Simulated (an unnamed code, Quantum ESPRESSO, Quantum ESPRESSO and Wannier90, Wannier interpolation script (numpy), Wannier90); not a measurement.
# CsAu: spin Hall conductivity from Wannier functions

How well does CsAu turn a charge current into a spin current?

Main program and level: Quantum ESPRESSO and Wannier90; PBE, plane waves, spinors with spin–orbit coupling; Wannier interpolation.

### Step 1. The structure

It takes space group Pm-3m (No. 221, cubic). The conventional cell has a = 4.258 Å, b = 4.258 Å, c = 4.258 Å, α = 90.00°, β = 90.00°, γ = 90.00°. Nearest to Cs lie 8 Au at 3.69 Å. Au has 8 Cs at 3.69 Å nearest. Farther neighbours are not listed.

The cell is taken from the Crystallography Open Database. 

### Step 2. Self-consistent run

A spin Hall current needs spin–orbit coupling here, so the states are spinors from the start. The run fixes the density and the energy scale for the windows of the Wannier step.

The input, scf.in:

```
&control
  calculation = 'scf', prefix = 'w', outdir = './tmp', pseudo_dir = './pseudo'
/
&system
  ibrav = 0, nat = 2, ntyp = 2
  ecutwfc = 65
  occupations = 'smearing', smearing = 'fd', degauss = 0.003675
  nbnd = 45
  noncolin = .true., lspinorb = .true.
/
&electrons
  conv_thr = 1e-09, mixing_beta = 0.4, mixing_mode = 'plain', electron_maxstep = 100
/
CELL_PARAMETERS angstrom
 4.25800000 0.00000000 0.00000000
 0.00000000 4.25800000 0.00000000
 0.00000000 0.00000000 4.25800000
ATOMIC_SPECIES
 Cs 1.0 Cs.upf
 Au 1.0 Au.upf
ATOMIC_POSITIONS crystal
 Cs 0.50000000 0.50000000 0.50000000
 Au 0.00000000 0.00000000 0.00000000
K_POINTS automatic
 5 5 5 0 0 0
```

Command:

```sh
$ OMP_NUM_THREADS=1 mpirun -n 2 pw.x -nk 2 -in scf.in > scf.out
```

Log:

```text
[excerpt: banner, timings and solver notes left out]
Program PWSCF v.7.5 starts
     bravais-lattice index     =            0
     lattice parameter (alat)  =       8.0465  a.u.
     unit-cell volume          =     520.9710 (a.u.)^3
     number of atoms/cell      =            2
     number of atomic types    =            2
     number of electrons       =        28.00
     number of Kohn-Sham states=           45
     kinetic-energy cutoff     =      65.0000  Ry
     charge density cutoff     =     260.0000  Ry
     scf convergence threshold =      1.0E-09
     mixing beta               =       0.4000
     number of iterations used =            8  plain     mixing
     Exchange-correlation= PBE
                           (   1   4   3   4   0   0   0)
     Non magnetic calculation with spin-orbit
     celldm(1)=   8.046454  celldm(2)=   0.000000  celldm(3)=   0.000000
     celldm(4)=   0.000000  celldm(5)=   0.000000  celldm(6)=   0.000000
     crystal axes: (cart. coord. in units of alat)
               a(1) = (   1.000000   0.000000   0.000000 )
               a(2) = (   0.000000   1.000000   0.000000 )
               a(3) = (   0.000000   0.000000   1.000000 )
     reciprocal axes: (cart. coord. in units 2 pi/alat)
               b(1) = (  1.000000  0.000000  0.000000 )
               b(2) = (  0.000000  1.000000  0.000000 )
               b(3) = (  0.000000  0.000000  1.000000 )
     PseudoPot. # 1 for Cs read from file:
     ./pseudo/Cs.upf
     Pseudo is Norm-conserving + core correction, Zval =  9.0
     Generated using ONCVPSP code by D. R. Hamann
     PseudoPot. # 2 for Au read from file:
     ./pseudo/Au.upf
     Pseudo is Norm-conserving + core correction, Zval = 19.0
     Generated using ONCVPSP code by D. R. Hamann
     atomic species   valence    mass     pseudopotential
     Cs                9.00     1.00000     Cs( 1.00)
     Au               19.00     1.00000     Au( 1.00)
     48 Sym. Ops., with inversion, found
   Cartesian axes
     site n.     atom                  positions (alat units)
         1        Cs     tau(   1) = (   0.5000000   0.5000000   0.5000000  )
         2        Au     tau(   2) = (   0.0000000   0.0000000   0.0000000  )
     number of k points=    10  Fermi-Dirac smearing, width (Ry)=  0.0037
                       cart. coord. in units 2pi/alat
        k(    1) = (   0.0000000   0.0000000   0.0000000), wk =   0.0080000
        k(    2) = (   0.0000000   0.0000000   0.2000000), wk =   0.0480000
[... cut ...]
    16.3958  16.3958  16.6964  16.6965  18.2013
          k = 0.2000 0.2000 0.4000 (  4603 PWs)   bands (ev):
   -96.2867 -96.2867 -59.9722 -59.9722 -43.4625 -43.4625 -43.4622 -43.4622
   -14.1733 -14.1733  -2.2789  -2.2789  -0.8434  -0.8434  -0.5255  -0.5255
     3.9950   3.9950   4.1093   4.1093   5.4038   5.4038   5.4643   5.4643
     5.6057   5.6057   6.0305   6.0305   9.4318   9.4318  10.5136  10.5136
    12.2867  12.2867  12.4027  12.4027  13.8073  13.8073  14.9008  14.9008
    16.1532  16.1532  17.4473  17.4476  17.5607
          k = 0.2000 0.4000 0.4000 (  4605 PWs)   bands (ev):
   -96.2868 -96.2868 -59.9722 -59.9722 -43.4626 -43.4626 -43.4623 -43.4623
   -14.1458 -14.1458  -2.3309  -2.3309  -0.9275  -0.9275  -0.6023  -0.6023
     4.0091   4.0091   4.1146   4.1146   5.3415   5.3415   5.4750   5.4750
     5.6885   5.6885   6.1561   6.1561   9.5974   9.5974  10.0640  10.0640
    11.9754  11.9754  12.7828  12.7828  14.3808  14.3808  14.4701  14.4701
    16.5661  16.5661  17.1614  17.1614  18.0982
          k = 0.4000 0.4000 0.4000 (  4623 PWs)   bands (ev):
   -96.2870 -96.2870 -59.9722 -59.9722 -43.4626 -43.4626 -43.4626 -43.4626
   -14.1183 -14.1183  -2.3844  -2.3844  -0.8738  -0.8738  -0.8712  -0.8712
     4.1301   4.1301   4.1932   4.1932   5.5161   5.5161   5.7190   5.7190
     5.7256   5.7256   6.5036   6.5036   8.8384   8.8384   9.2811   9.2811
    10.1269  10.1269  14.7069  14.7069  14.9330  14.9330  14.9908  14.9908
    17.9872  17.9872  18.1492  18.1493  18.5687
     the Fermi energy is     7.5850 ev
!    total energy              =    -342.22974236 Ry
     estimated scf accuracy    <          4.0E-10 Ry
     smearing contrib. (-TS)   =      -0.00000000 Ry
     internal energy E=F+TS    =    -342.22974236 Ry
     The total energy is F=E-TS. E is the sum of the following terms:
     one-electron contribution =    -188.35183616 Ry
     hartree contribution      =     100.51414302 Ry
     xc contribution           =     -64.45153401 Ry
     ewald contribution        =    -189.94051521 Ry
     convergence has been achieved in  10 iterations
     XML data file, charge density, pseudopotentials, collected wavefunctions
     Called by init_run:
     Called by electrons:
     Called by c_bands:
     Called by *egterg:
     Called by h_psi:
                                        0.00s GPU  (     316 calls)
     General routines
     Parallel routines
=------------------------------------------------------------------------------=
   JOB DONE.
=------------------------------------------------------------------------------=
=------------------------------------------------------------------------------=
   JOB DONE.
=------------------------------------------------------------------------------=
```

Elapsed: 51 s, on 2 MPI ranks of Arm Neoverse V1, shared host.

Read from the output:

```yaml
fermi_energy: 7.585 eV
```

The run, held to time reversal, converged; its Fermi energy lies at 7.58 eV on this program's zero.

### Step 3. Reference path

A path that lies mostly off the mesh serves as the test of the interpolation.

The input, bands.in:

```
&control
  calculation = 'bands', prefix = 'w', outdir = './tmp', pseudo_dir = './pseudo', verbosity = 'low'
/
&system
  ibrav = 0, nat = 2, ntyp = 2
  ecutwfc = 65
  occupations = 'smearing', smearing = 'fd', degauss = 0.003675
  nbnd = 45
  noncolin = .true., lspinorb = .true.
/
&electrons
  conv_thr = 1e-09, mixing_beta = 0.4, mixing_mode = 'plain', electron_maxstep = 100, diago_full_acc = .true.
/
CELL_PARAMETERS angstrom
 4.25800000 0.00000000 0.00000000
 0.00000000 4.25800000 0.00000000
 0.00000000 0.00000000 4.25800000
ATOMIC_SPECIES
 Cs 1.0 Cs.upf
 Au 1.0 Au.upf
ATOMIC_POSITIONS crystal
 Cs 0.50000000 0.50000000 0.50000000
 Au 0.00000000 0.00000000 0.00000000
K_POINTS crystal_b
6
 0.00000000 0.00000000 0.00000000 10
 0.00000000 0.50000000 0.00000000 10
 0.50000000 0.50000000 0.00000000 10
 0.00000000 0.00000000 0.00000000 10
 0.50000000 0.50000000 0.50000000 10
 0.00000000 0.50000000 0.00000000 10
```

Command:

```sh
$ OMP_NUM_THREADS=1 mpirun -n 2 pw.x -nk 2 -in bands.in > bands.out
```

Log:

```text
[excerpt: banner, timings and solver notes left out]
[banner, memory and clock lines left out]
     bravais-lattice index     =            0
     lattice parameter (alat)  =       8.0465  a.u.
     unit-cell volume          =     520.9710 (a.u.)^3
     number of atoms/cell      =            2
     number of atomic types    =            2
     number of electrons       =        28.00
     number of Kohn-Sham states=           45
     kinetic-energy cutoff     =      65.0000  Ry
     charge density cutoff     =     260.0000  Ry
     Exchange-correlation= PBE
[...]
k = 0.0000 0.5000 0.0000 (  4636 PWs)   bands (ev):
   -96.2866 -96.2866 -59.9718 -59.9718 -43.4621 -43.4621 -43.4616 -43.4616
   -14.2018 -14.2018  -2.2897  -2.2897  -0.8380  -0.8380  -0.2819  -0.2819
     4.0002   4.0002   4.1411   4.1411   5.4412   5.4412   5.5002   5.5002
     5.6587   5.6587   6.3436   6.3436   8.0982   8.0982  11.2102  11.2102
    11.4175  11.4175  11.8267  11.8267  15.2662  15.2662  16.0707  16.0707
    16.3701  16.3701  17.0273  17.0273  18.3110
     XML data file, pseudopotentials, collected wavefunctions
                                        0.00s GPU  (    2521 calls)
                                        0.00s GPU  (    2521 calls)
```

Wall time 5.7 min (2 MPI ranks); 11 min of CPU time.

### Step 4. States on the Wannier mesh

This interface needs every point of a uniform mesh, without symmetry, and many empty states for the outer window.

The input, nscf.in:

```
&control
  calculation = 'nscf', prefix = 'w', outdir = './tmp', pseudo_dir = './pseudo', verbosity = 'low'
/
&system
  ibrav = 0, nat = 2, ntyp = 2
  ecutwfc = 65
  occupations = 'smearing', smearing = 'fd', degauss = 0.003675
  nbnd = 70
  noncolin = .true., lspinorb = .true.
  nosym = .true., noinv = .true.
/
&electrons
  conv_thr = 1e-09, mixing_beta = 0.4, mixing_mode = 'plain', electron_maxstep = 100, diago_full_acc = .true.
/
CELL_PARAMETERS angstrom
 4.25800000 0.00000000 0.00000000
 0.00000000 4.25800000 0.00000000
 0.00000000 0.00000000 4.25800000
ATOMIC_SPECIES
 Cs 1.0 Cs.upf
 Au 1.0 Au.upf
ATOMIC_POSITIONS crystal
 Cs 0.50000000 0.50000000 0.50000000
 Au 0.00000000 0.00000000 0.00000000
K_POINTS crystal
27
 0.0000000000 0.0000000000 0.0000000000 0.03703704
 0.0000000000 0.0000000000 0.3333333333 0.03703704
 0.0000000000 0.0000000000 0.6666666667 0.03703704
 ... (the rest of the uniform mesh)
```

Command:

```sh
$ OMP_NUM_THREADS=1 mpirun -n 2 pw.x -nk 2 -in nscf.in > nscf.out
```

Log:

```text
[excerpt: banner, timings and solver notes left out]
[banner, memory and clock lines left out]
     bravais-lattice index     =            0
     lattice parameter (alat)  =       8.0465  a.u.
     unit-cell volume          =     520.9710 (a.u.)^3
     number of atoms/cell      =            2
     number of atomic types    =            2
     number of electrons       =        28.00
     number of Kohn-Sham states=           70
     kinetic-energy cutoff     =      65.0000  Ry
     charge density cutoff     =     260.0000  Ry
[...]
11.2360  11.2360  13.7950  13.7950  13.9118  13.9118  14.1286  14.1286
    17.6827  17.6827  18.0298  18.0298  18.0460  18.0460  19.3427  19.3427
    19.5091  19.5091  19.9826  19.9826  20.2007  20.2007  20.2550  20.2550
    21.1940  21.1940  21.2819  21.2819  22.0163  22.0163  22.2839  22.2839
    23.3610  23.3610  24.0755  24.0755  24.4291  24.4291
     the Fermi energy is     7.5909 ev
     (compare with:     7.5850 eV, computed in scf)
     XML data file, pseudopotentials, collected wavefunctions
                                        0.00s GPU  (     891 calls)
                                        0.00s GPU  (     891 calls)
```

It took 4 min on 2 MPI ranks.

### Step 5. Overlaps, projections and spin matrices

Overlaps between neighbouring points give spreads and the position operator; the spin matrices serve the spin current.

The input, pw2wan.in:

```
&inputpp
  outdir = './tmp', prefix = 'w', seedname = 'w'
  write_mmn = .true., write_amn = .true., write_spn = .true., spn_formatted = .true.
/
```

Command:

```sh
$ OMP_NUM_THREADS=1 mpirun -n 2 pw2wannier90.x -in pw2wan.in > pw2wannier90.out
```

Log:

```text
[excerpt: banner, timings and solver notes left out]
[banner, memory and clock lines left out]
     Reading nscf_save data
     ./tmp/w.save/
     IMPORTANT: XC functional enforced from input :
     Exchange-correlation= PBE
                           (   1   4   3   4   0   0   0)
     Any further DFT definition will be discarded
     Please, verify this is what you really want
     Reading collected, re-writing distributed wavefunctions
      Spin CASE ( non-collinear )
  Wannier mode is: standalone
  -----------------
  *** Reading nnkp
  -----------------
[...]
0.500000    0.500000    0.500000  1  1  1    1.000000
[... cut ...]
  *** Compute  A projections
  Number of local k points =       27
  AMN calculated
  ---------------
  *** Compute  M
  ---------------
  Number of local k points =       27
  MMN calculated
  ------------------
  *** Compute  Spin
  ------------------
  Number of local k points =       27
  SPIN calculated
  *** Orbital terms are not computed
  *** SHC terms are not computed
  ----------------
  *** Write bands
  ----------------
  *** Plot info is not printed
  *** Parity info is not printed
  ------------
  *** Stop pp
  ------------
     Internal routines:
     Internal routines:
```

The job ended after 27 s (2 MPI ranks).

### Step 6. Wannier90

Wannier90 first disentangles the subspace, then fixes the gauge.

The input, w.win:

```
num_wann = 26
num_bands = 54
exclude_bands = 1-16
dis_win_max = 24.12
dis_froz_max = 11.6
dis_num_iter = 200
dis_conv_tol = 1e-7
dis_mix_ratio = 0.8
num_iter = 200
conv_tol = 1e-6
conv_window = 4
num_print_cycles = 50
guiding_centres = true
spinors = true
spn_formatted = true
write_u_matrices = true
begin projections
f=0.500000,0.500000,0.500000:s;p
f=0.000000,0.000000,0.000000:s;p;d
end projections
begin unit_cell_cart
ang
 4.25800000 0.00000000 0.00000000
 0.00000000 4.25800000 0.00000000
 0.00000000 0.00000000 4.25800000
end unit_cell_cart
begin atoms_frac
Cs 0.50000000 0.50000000 0.50000000
Au 0.00000000 0.00000000 0.00000000
end atoms_frac
mp_grid = 3 3 3
begin kpoints
 0.0000000000 0.0000000000 0.0000000000
 0.0000000000 0.0000000000 0.3333333333
 0.0000000000 0.0000000000 0.6666666667
 ... (the rest of the uniform mesh)
end kpoints
```

Command:

```sh
$ OMP_NUM_THREADS=1 mpirun -n 2 wannier90.x w > wannier90.out
```

Log:

```text
[excerpt: banners, tables of k-points and intermediate centres left out]
                                    SYSTEM
                                    ------
                              Lattice Vectors (Ang)
                    a_1     4.258000   0.000000   0.000000
                    a_2     0.000000   4.258000   0.000000
                    a_3     0.000000   0.000000   4.258000
                   Unit Cell Volume:      77.19994  (Ang^3)
                        Reciprocal-Space Vectors (Ang^-1)
                    b_1     1.475619   0.000000   0.000000
                    b_2     0.000000   1.475619   0.000000
                    b_3     0.000000   0.000000   1.475619
 *----------------------------------------------------------------------------*
 |   Site       Fractional Coordinate          Cartesian Coordinate (Ang)     |
 +----------------------------------------------------------------------------+
 | cs   1   0.50000   0.50000   0.50000   |    2.12900   2.12900   2.12900    |
 | au   1   0.00000   0.00000   0.00000   |    0.00000   0.00000   0.00000    |
 *----------------------------------------------------------------------------*
                                ------------
                                K-POINT GRID
[... cut ...]
  WF centre and spread    8  (  2.140458,  2.106879,  2.848240 )     2.08977839
  WF centre and spread    9  (  0.285735,  0.580316, -0.593329 )     2.29459052
  WF centre and spread   10  ( -0.477745,  0.643271,  0.477959 )     2.34203561
  WF centre and spread   11  (  0.778852,  0.204528,  0.621841 )     2.41493924
  WF centre and spread   12  ( -0.183789,  0.443142, -0.808878 )     2.34424150
  WF centre and spread   13  ( -0.854330,  0.123898,  0.674624 )     2.45219809
  WF centre and spread   14  (  0.907649,  0.094074,  0.495937 )     2.47006607
  WF centre and spread   15  (  0.219252, -0.773318, -0.458013 )     2.39009202
  WF centre and spread   16  ( -0.461767, -0.728632,  0.480948 )     2.36270511
  WF centre and spread   17  ( -0.002488,  0.009368,  0.001825 )     0.87408370
  WF centre and spread   18  ( -0.016580,  0.027040,  0.119171 )     0.98255820
  WF centre and spread   19  ( -0.520627,  0.027703, -0.447657 )     1.95260374
  WF centre and spread   20  (  0.181987,  0.031120, -0.211271 )     1.31912726
  WF centre and spread   21  (  0.035012, -0.388982,  0.375751 )     1.79136033
  WF centre and spread   22  (  0.036143, -0.545914, -0.504471 )     2.03429105
  WF centre and spread   23  (  0.065160,  0.207427,  0.038933 )     1.22929569
  WF centre and spread   24  ( -0.136013,  0.041113, -0.002748 )     1.06772259
  WF centre and spread   25  ( -0.125814, -0.080295,  0.001151 )     1.14772242
  WF centre and spread   26  (  0.190079, -0.114030,  0.059291 )     1.28988718
  Sum of centres and spreads ( 14.146424, 14.407695, 24.763991 )    49.87960677
         Spreads (Ang^2)       Omega I      =    41.441651409
        ================       Omega D      =     0.029125441
                               Omega OD     =     8.408829954
    Final Spread (Ang^2)       Omega Total  =    49.879606804
 Writing checkpoint file w.chk... done
 *---------------------------------------------------------------------------*
 |                               PLOTTING                                    |
 *---------------------------------------------------------------------------*
 *===========================================================================*
 *===========================================================================*
 All done: wannier90 exiting
```

Wannier90's subspace iteration was stopped at its cap, which is common practice; the check of the interpolation is the first test of the model.

Read from the output:

```yaml
gauge_invariant_spread: 41.44 Å²
diagonal_spread: 0.02913 Å²
off_diagonal_spread: 8.409 Å²
total_spread: 49.88 Å²
```

[end of part 1 of 2]

[Logs and program files are shortened in this print: banners, set-up blocks, solver, clock and traceback lines can be left out without a mark of their own.]

[Logs are printed without paths, hosts, clocks, repeated set-up lines and the standing remarks that a program may print on its own settings, such as how far it seeks lower states.]

[Hosts, paths, dates, database ids (printed as entryN), source tags and the programs' standing remarks are cut or masked in the printed files.]

[Where a cell is said to come from a database of computed structures, the database is the Materials Project.]

[Lattice constants of own cells that a recipe calls measured were typed without a cited source.]
